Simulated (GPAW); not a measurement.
Entries from a set of simulations; values are calculated unless marked as measured.

### How the form of the self-energy moves the gap of FeS2 (Pa-3)

The structure is cubic, space group Pa-3 (No. 205). The conventional cell has a = 5.418 Å, b = 5.418 Å, c = 5.418 Å, α = 90.00°, β = 90.00°, γ = 90.00°. Fe has 6 S at 2.26 Å nearest. Nearest to S lie 1 S at 2.16 Å and 3 Fe at 2.26 Å. Farther neighbours and most contacts between anions are not listed.

- method: DFT, PBE, plane waves, PAW (and 1 further level or step)
- program: GPAW 26.7.0
- settings of one run: cutoff 600 eV, GPAW PAW setups 1.2.1 data release, 4×4×4 k-mesh, nbands 137
- cost: 3 runs, 18 min in all on 4 MPI ranks of Intel Xeon Platinum 8488C (Sapphire Rapids), shared host (the runs of this entry)
- notes: This run has no spin polarisation, although Fe can carry a moment. The cell and positions come from the Crystallography Open Database and are kept as given unless a step says otherwise. Bands and cutoff are finite, so the gap is not at the basis limit. The miss can reach some tenths of an eV and take either sign; the mesh is an error of its own. The 4×4×4 mesh is coarse for this cell, which bears on the long-range parts of exchange and screening. Mesh or cutoff lie under what a gap needs, so these runs test behaviour and cost; their gaps are not to be quoted. The runs have no spin polarisation. For a closed low-spin shell that is the natural state; where a d or f shell is open it is a constraint, and the gap is then not the crystal’s own.
- G0W0, Godby-Needs plasmon pole: 0.623 eV
- G0W0 with rALDA vertex: 1.317 eV
- known limits: not at the basis limit; no spin polarisation; d states lean on the start; coarse k mesh

G0W0 with rALDA vertex: +0.693 eV against G0W0, Godby-Needs plasmon pole, at other bands or cutoff, so not like for like. With the rALDA kernel as a vertex the gap is 0.36 eV (in the polarisability), 0.85 eV (in the self-energy) and 0.67 eV (in both), against 0.62 eV without.

[Runs of the session that timed out or met a known fault of the program may be left out.]

[Hosts, paths, dates, database ids (printed as entryN), source tags and the programs' standing remarks are cut or masked in the printed files.]
